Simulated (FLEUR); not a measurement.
# Collinear magnetic orders of VS2 with FLEUR

A self-consistent run ends on one state, which hangs on the start. Several orders of VS2 are started in FLEUR and their energies compared.

Program: FLEUR MaX-R8.1. Level of theory: PBEsol; all-electron FLAPW, Dirac cores, scalar-relativistic bands. Results are calculated unless marked as measured.

Most raw output is cut from this account.

### Step 1. Set-up

It takes space group P-3m1 (No. 164, trigonal). Conventional cell: a = 3.270 Å, b = 3.270 Å, c = 5.933 Å, α = 90.00°, β = 90.00°, γ = 120.00°. Nearest to V lie 6 S at 2.36 Å. S has 3 V at 2.36 Å nearest. Farther neighbours and most contacts between anions are not listed.

As a file:

```cif
data_structure
_symmetry_space_group_name_H-M 'P-3m1'
_symmetry_Int_Tables_number 164
_cell_length_a 3.2697
_cell_length_b 3.2697
_cell_length_c 5.9331
_cell_angle_alpha 90.000
_cell_angle_beta 90.000
_cell_angle_gamma 120.000
_cell_volume 54.93
loop_
_atom_site_label
_atom_site_type_symbol
_atom_site_symmetry_multiplicity
_atom_site_Wyckoff_symbol
_atom_site_fract_x
_atom_site_fract_y
_atom_site_fract_z
_atom_site_occupancy
V1 V 1 a 0.00000 0.00000 0.00000 1
S1 S 2 d 0.66667 0.33333 0.76062 1
```

The cell comes from a database of computed structures and need not be the stable phase.

### Step 2. Start 1: ferro +

The parallel start is the test of whether parallel moments hold.

inpgen writes inp.xml from crystal.txt; cutoffs, mixing, functional, smearing and local orbitals are then set in the file. The k list default-1 (kpts.xml, not shown) is a Γ-centred 8×8×4 mesh; where the ranks do not divide the number of points, some are split in two of half the weight.

File inp.xml:

```
<?xml version="1.0" encoding="UTF-8" standalone="no"?>
<fleurInput fleurInputVersion="0.39">
   <comment>
      VS2
   </comment>
   <calculationSetup>
      <cutoffs Kmax="4.36" Gmax="13.1" GmaxXC="13.1" numbands="0"/>
      <scfLoop itmax="90" minDistance="0.00002" maxIterBroyd="15" imix="Anderson" alpha="0.05" precondParam="0.0" spinf="2.0" sdNocoIR="T"/>
      <coreElectrons ctail="T" frcor="F" kcrel="0" coretail_lmax="0"/>
      <xcFunctional name="PBEs" relativisticCorrections="F"/>
      <magnetism jspins="2"/>
      <soc l_soc="F" theta="0.0" phi="0.0" spav="F"/>
      <expertModes spex="0" secvar="F"/>
      <geometryOptimization l_f="F" forcealpha="1.0" forcemix="BFGS" epsdisp="0.00001" epsforce="0.00001"/>
      <ldaU l_linMix="F" mixParam="0.05" spinf="1.0"/>
   </calculationSetup>
   <cell>
      <bzIntegration valenceElectrons="25.0" mode="hist" fermiSmearingEnergy="0.00183747">
         <kPointListSelection listName="default-1"/>
         <xi:include xmlns:xi="http://www.w3.org/2001/XInclude" href="kpts.xml"> </xi:include>
      </bzIntegration>
      <xi:include xmlns:xi="http://www.w3.org/2001/XInclude" href="sym.xml"> </xi:include>
      <bulkLattice scale="1.0">
         <bravaisMatrix>
            <row-1>    6.1787717991218489     0.0000000000377945     0.0000000000000000</row-1>
            <row-2>   -3.0893858995892707     5.3509733421994046     0.0000000000000000</row-2>
            <row-3>    0.0000000000000000     0.0000000000000000    11.2118807228957618</row-3>
         </bravaisMatrix>
      </bulkLattice>
   </cell>
   <atomSpecies>
      <species name="Vanadium (2.001" element="V" atomicNumber="23">
         <mtSphere radius="2.63" gridPoints="869" logIncrement="0.014"/>
         <atomicCutoffs lmax="10" lnonsphr="8"/>
         <electronConfig flipSpins="F">
            <coreConfig>(1s1/2) (2s1/2) (2p1/2) (2p3/2)</coreConfig>
            <valenceConfig>(3s1/2) (3p1/2) (3p3/2) (4s1/2) (3d3/2) (3d5/2)</valenceConfig>
            <stateOccupation state="(3d3/2)" spinUp="0.7005" spinDown="0.4995"/>
            <stateOccupation state="(3d5/2)" spinUp="1.8" spinDown="0.0"/>
         </electronConfig>
         <energyParameters s="4" p="4" d="3" f="4"/>
         <lo type="SCLO" l="0" n="3" eDeriv="0"/>
         <lo type="SCLO" l="1" n="3" eDeriv="0"/>
      </species>
      <species name="Sulfur (S)" element="S" atomicNumber="16">
         <mtSphere radius="1.72" gridPoints="569" logIncrement="0.02"/>
         <atomicCutoffs lmax="6" lnonsphr="4"/>
         <electronConfig flipSpins="F">
            <coreConfig>(1s1/2) (2s1/2) (2p1/2) (2p3/2)</coreConfig>
            <valenceConfig>(3s1/2) (3p1/2) (3p3/2)</valenceConfig>
            <stateOccupation state="(3p1/2)" spinUp="0.666667" spinDown="0.666667"/>
            <stateOccupation state="(3p3/2)" spinUp="1.333333" spinDown="1.333333"/>
         </electronConfig>
         <energyParameters s="3" p="3" d="3" f="4"/>
      </species>
   </atomSpecies>
   <atomGroups>
      <atomGroup species="Vanadium (2.001">
         <relPos label="                   1">.0000000000 .0000000000 .0000000000</relPos>
         <force calculate="T" relaxXYZ="TTT"/>
      </atomGroup>
      <atomGroup species="Sulfur (S)">
         <relPos label="                   2">-1.000/3.000 1.000/3.000 -.2393766700</relPos>
         <relPos label="                   3">1.000/3.000 -1.000/3.000 .2393766700</relPos>
         <force calculate="T" relaxXYZ="TTT"/>
      </atomGroup>
   </atomGroups>
   <output dos="F" band="F" slice="F">
      <bandDOS minEnergy="-.5*Htr" maxEnergy="0.5*Htr" sigma="0.015" storeEVData="T"/>
      <plotting iplot="0" polar="F">
         <plot TwoD="T" vec1="  1.0  0.0  0.0" vec2="  0.0  1.0  0.0" vec3="  0.0  0.0  1.0" zero="  0.0  0.0  0.0" file="plot"/>
      </plotting>
      <moessbauerParams electricFieldGradient="F" isomerShift="F" coreHyperfine="F" valenceHyperfine="F"/>
   </output>
</fleurInput>
```

File crystal.txt:

```
VS2
&input film=F cartesian=F /
3.26966522751  0.00000000002  0.00000000000
-1.63483261377  2.83161314888  0.00000000000
0.00000000000  0.00000000000  5.93307177000
1.8897261246
1.0 1.0 1.0

3
23 0.00000000000  0.00000000000  0.00000000000 : 2.001
16 0.66666666667  0.33333333333  0.76062333000
16 0.33333333333  0.66666666667  0.23937667000

&kpt div1=8 div2=8 div3=4 gamma=T /
```

Launch:

```sh
OMP_NUM_THREADS=1 inpgen -f crystal.txt > inpgen.log  # inp.xml is then edited as shown
OMP_NUM_THREADS=1 mpirun -n 4 fleur_MPI > fleur.log
```

It took 58 s on 4 MPI ranks of Arm Neoverse V1, shared host; peak memory 0.27 GiB; 3.9 min of CPU time.

Spin moment in the muffin-tin sphere by atom:

```
atom  spin moment in the muffin-tin sphere (μB)
  V1                                      0.628
  S2                                     -0.018
  S3                                     -0.018
```

Read from the output:

| Quantity | Value |
| --- | --- |
| free energy | -47499.0777 eV |
| program's band gap on this mesh (in a metal only a level spacing) | 0.005265 eV |
| magnetization | 0.6147 μB |
| final state | ferromagnetic |

After 29 cycles the largest moment stands at 0.628 μB.

### Step 3. Start 2: antiferro q=(0,1/2,1/2) +-

An opposed order shows whether neighbours prefer unlike signs.

The cell is doubled to 6 atoms to hold this order. Its mesh is not equivalent to the first one. The k list default-1 (kpts.xml, not shown) is a Γ-centred 8×4×4 mesh.

Changes to inp.xml since step 2:

```diff
@@ -17,3 +17,3 @@
    <cell>
-      <bzIntegration valenceElectrons="25.0" mode="hist" fermiSmearingEnergy="0.00183747">
+      <bzIntegration valenceElectrons="50.0" mode="hist" fermiSmearingEnergy="0.00183747">
          <kPointListSelection listName="default-1"/>
@@ -24,5 +24,5 @@
          <bravaisMatrix>
-            <row-1>    6.1787717991218489     0.0000000000377945     0.0000000000000000</row-1>
-            <row-2>   -3.0893858995892707     5.3509733421994046     0.0000000000000000</row-2>
-            <row-3>    0.0000000000000000     0.0000000000000000    11.2118807228957618</row-3>
+            <row-1>    6.1787717991029520     0.0000000000566918     0.0000000000000000</row-1>
+            <row-2>   -6.1787717992163351    10.7019466844177060    -0.0000000000188973</row-2>
+            <row-3>   -3.0893858996081676     5.3509733422183015    11.2118807228957618</row-3>
          </bravaisMatrix>
@@ -39,2 +39,15 @@
             <stateOccupation state="(3d5/2)" spinUp="1.8" spinDown="0.0"/>
+         </electronConfig>
+         <energyParameters s="4" p="4" d="3" f="4"/>
+         <lo type="SCLO" l="0" n="3" eDeriv="0"/>
+         <lo type="SCLO" l="1" n="3" eDeriv="0"/>
+      </species>
+      <species name="Vanadium (-2.001" element="V" atomicNumber="23">
+         <mtSphere radius="2.63" gridPoints="869" logIncrement="0.014"/>
+         <atomicCutoffs lmax="10" lnonsphr="8"/>
+         <electronConfig flipSpins="F">
+            <coreConfig>(1s1/2) (2s1/2) (2p1/2) (2p3/2)</coreConfig>
+            <valenceConfig>(3s1/2) (3p1/2) (3p3/2) (4s1/2) (3d3/2) (3d5/2)</valenceConfig>
+            <stateOccupation state="(3d3/2)" spinUp="0.4995" spinDown="0.7005"/>
+            <stateOccupation state="(3d5/2)" spinUp="0.0" spinDown="1.8"/>
          </electronConfig>
@@ -61,5 +74,14 @@
       </atomGroup>
+      <atomGroup species="Vanadium (-2.001">
+         <relPos label="                   2">.0000000000 1.000/2.000 .0000000000</relPos>
+         <force calculate="T" relaxXYZ="TTT"/>
+      </atomGroup>
       <atomGroup species="Sulfur (S)">
-         <relPos label="                   2">-1.000/3.000 1.000/3.000 -.2393766700</relPos>
-         <relPos label="                   3">1.000/3.000 -1.000/3.000 .2393766700</relPos>
+         <relPos label="                   3">-1.000/3.000 -.2136450000 -.2393766700</relPos>
+         <relPos label="                   5">1.000/3.000 .2136450000 .2393766700</relPos>
+         <force calculate="T" relaxXYZ="TTT"/>
+      </atomGroup>
+      <atomGroup species="Sulfur (S)">
+         <relPos label="                   4">-1.000/3.000 .2863550000 -.2393766700</relPos>
+         <relPos label="                   6">1.000/3.000 -.2863550000 .2393766700</relPos>
          <force calculate="T" relaxXYZ="TTT"/>
```

File crystal.txt:

```
VS2
&input film=F cartesian=F /
3.26966522750  0.00000000003  0.00000000000
-3.26966522756  5.66322629777  -0.00000000001
-1.63483261378  2.83161314889  5.93307177000
1.8897261246
1.0 1.0 1.0

6
23 0.00000000000  0.00000000000  0.00000000000 : 2.001
23 0.00000000000  0.50000000000  0.00000000000 : -2.001
16 0.66666666500  0.78635500000  0.76062333000
16 0.66666666500  0.28635500000  0.76062333000
16 0.33333333500  0.21364500000  0.23937667000
16 0.33333333500  0.71364500000  0.23937667000

&kpt div1=8 div2=4 div3=4 gamma=T /
```

Wall time 7.2 min (4 MPI ranks); peak memory 0.77 GiB.

The run was cut off at its time limit.

After 20 cycles the density distance stands at 0.11 me/bohr³, still falling.

### Step 4. Order 3, typed as antiferro q=(0,0,1/2) +-

Another pattern of signs weighs the neighbour shells otherwise.

This order needs a doubled cell of 6 atoms. The mesh is halved along the doubled vector, so that both cells sample the same points. The k list default-1 (kpts.xml, not shown) is a Γ-centred 8×8×2 mesh.

Changes to inp.xml since step 3:

```diff
@@ -24,5 +24,5 @@
          <bravaisMatrix>
-            <row-1>    6.1787717991029520     0.0000000000566918     0.0000000000000000</row-1>
-            <row-2>   -6.1787717992163351    10.7019466844177060    -0.0000000000188973</row-2>
-            <row-3>   -3.0893858996081676     5.3509733422183015    11.2118807228957618</row-3>
+            <row-1>    6.1787717991218489     0.0000000000377945     0.0000000000000000</row-1>
+            <row-2>   -3.0893858995892707     5.3509733421994046     0.0000000000000000</row-2>
+            <row-3>    0.0000000000000000     0.0000000000000000    22.4237614457915235</row-3>
          </bravaisMatrix>
@@ -75,3 +75,3 @@
       <atomGroup species="Vanadium (-2.001">
-         <relPos label="                   2">.0000000000 1.000/2.000 .0000000000</relPos>
+         <relPos label="                   2">.0000000000 .0000000000 1.000/2.000</relPos>
          <force calculate="T" relaxXYZ="TTT"/>
@@ -79,4 +79,4 @@
       <atomGroup species="Sulfur (S)">
-         <relPos label="                   3">-1.000/3.000 -.2136450000 -.2393766700</relPos>
-         <relPos label="                   5">1.000/3.000 .2136450000 .2393766700</relPos>
+         <relPos label="                   3">-1.000/3.000 1.000/3.000 .3803116650</relPos>
+         <relPos label="                   6">1.000/3.000 -1.000/3.000 -.3803116650</relPos>
          <force calculate="T" relaxXYZ="TTT"/>
@@ -84,4 +84,4 @@
       <atomGroup species="Sulfur (S)">
-         <relPos label="                   4">-1.000/3.000 .2863550000 -.2393766700</relPos>
-         <relPos label="                   6">1.000/3.000 -.2863550000 .2393766700</relPos>
+         <relPos label="                   4">-1.000/3.000 1.000/3.000 -.1196883350</relPos>
+         <relPos label="                   5">1.000/3.000 -1.000/3.000 .1196883350</relPos>
          <force calculate="T" relaxXYZ="TTT"/>
```

File crystal.txt:

```
VS2
&input film=F cartesian=F /
3.26966522751  0.00000000002  0.00000000000
-1.63483261377  2.83161314888  0.00000000000
0.00000000000  0.00000000000  11.86614354000
1.8897261246
1.0 1.0 1.0

6
23 0.00000000000  0.00000000000  0.00000000000 : 2.001
23 0.00000000000  0.00000000000  0.50000000000 : -2.001
16 0.66666666667  0.33333333333  0.38031166500
16 0.66666666667  0.33333333333  0.88031166500
16 0.33333333333  0.66666666667  0.11968833500
16 0.33333333333  0.66666666667  0.61968833500

&kpt div1=8 div2=8 div3=2 gamma=T /
```

Wall time 3.5 min (4 MPI ranks); peak memory 0.5 GiB.

Spin moment in the muffin-tin sphere by atom:

```
atom  spin moment in the muffin-tin sphere (μB)
  V1                                      0.580
  V2                                     -0.580
  S3                                      0.017
  S4                                     -0.017
  S5                                     -0.017
  S6                                      0.017
```

This step gave:

| Quantity | Value |
| --- | --- |
| free energy | -94998.1623 eV |
| program's band gap on this mesh (in a metal only a level spacing) | 0.03251 eV |
| magnetization | 0 μB |
| final state | antiferromagnetic |

It lies 3.47 meV a seeded atom under the first start, and its largest moment is 0.580 μB against 0.628 μB.

### Step 5. Run 4 (antiferro q=(0,1/2,0) +-)

Reversing part of the moments tests the sign of the couplings between them.

This order needs a doubled cell of 6 atoms. The mesh is halved along the doubled vector, so that both cells sample the same points. The k list default-1 (kpts.xml, not shown) is a Γ-centred 8×4×4 mesh.

Changes to inp.xml since step 4:

```diff
@@ -24,5 +24,5 @@
          <bravaisMatrix>
-            <row-1>    6.1787717991218489     0.0000000000377945     0.0000000000000000</row-1>
-            <row-2>   -3.0893858995892707     5.3509733421994046     0.0000000000000000</row-2>
-            <row-3>    0.0000000000000000     0.0000000000000000    22.4237614457915235</row-3>
+            <row-1>    6.1787717991029520     0.0000000000566918     0.0000000000000000</row-1>
+            <row-2>   -6.1787717992163351    10.7019466844177060     0.0000000000000000</row-2>
+            <row-3>    0.0000000000000000     0.0000000000000000    11.2118807228957618</row-3>
          </bravaisMatrix>
@@ -75,3 +75,3 @@
       <atomGroup species="Vanadium (-2.001">
-         <relPos label="                   2">.0000000000 .0000000000 1.000/2.000</relPos>
+         <relPos label="                   2">.0000000000 1.000/2.000 .0000000000</relPos>
          <force calculate="T" relaxXYZ="TTT"/>
@@ -79,4 +79,4 @@
       <atomGroup species="Sulfur (S)">
-         <relPos label="                   3">-1.000/3.000 1.000/3.000 .3803116650</relPos>
-         <relPos label="                   6">1.000/3.000 -1.000/3.000 -.3803116650</relPos>
+         <relPos label="                   3">-1.000/3.000 1.000/6.000 -.2393766700</relPos>
+         <relPos label="                   6">1.000/3.000 -1.000/6.000 .2393766700</relPos>
          <force calculate="T" relaxXYZ="TTT"/>
@@ -84,4 +84,4 @@
       <atomGroup species="Sulfur (S)">
-         <relPos label="                   4">-1.000/3.000 1.000/3.000 -.1196883350</relPos>
-         <relPos label="                   5">1.000/3.000 -1.000/3.000 .1196883350</relPos>
+         <relPos label="                   4">-1.000/3.000 -1.000/3.000 -.2393766700</relPos>
+         <relPos label="                   5">1.000/3.000 1.000/3.000 .2393766700</relPos>
          <force calculate="T" relaxXYZ="TTT"/>
```

File crystal.txt:

```
VS2
&input film=F cartesian=F /
3.26966522750  0.00000000003  0.00000000000
-3.26966522756  5.66322629777  0.00000000000
0.00000000000  0.00000000000  5.93307177000
1.8897261246
1.0 1.0 1.0

6
23 0.00000000000  0.00000000000  0.00000000000 : 2.001
23 0.00000000000  0.50000000000  0.00000000000 : -2.001
16 0.66666666500  0.16666666500  0.76062333000
16 0.66666666500  0.66666666500  0.76062333000
16 0.33333333500  0.33333333500  0.23937667000
16 0.33333333500  0.83333333500  0.23937667000

&kpt div1=8 div2=4 div3=4 gamma=T /
```

It took 10 min on 4 MPI ranks; peak memory 0.77 GiB.

The run was cut off at its time limit.

After 30 cycles the density distance stands at 0.017 me/bohr³, above the threshold of 2e-05.

(Part 1 of 2 ends here.)

[Logs and program files are shortened in this print: banners, set-up blocks, solver, clock and traceback lines can be left out without a mark of their own.]

[Logs are printed without paths, hosts, clocks, repeated set-up lines and the standing remarks that a program may print on its own settings, such as how far it seeks lower states.]

[Hosts, paths, dates, database ids (printed as entryN), source tags and the programs' standing remarks are cut or masked in the printed files.]

[Where a cell is said to come from a database of computed structures, the database is the Materials Project.]
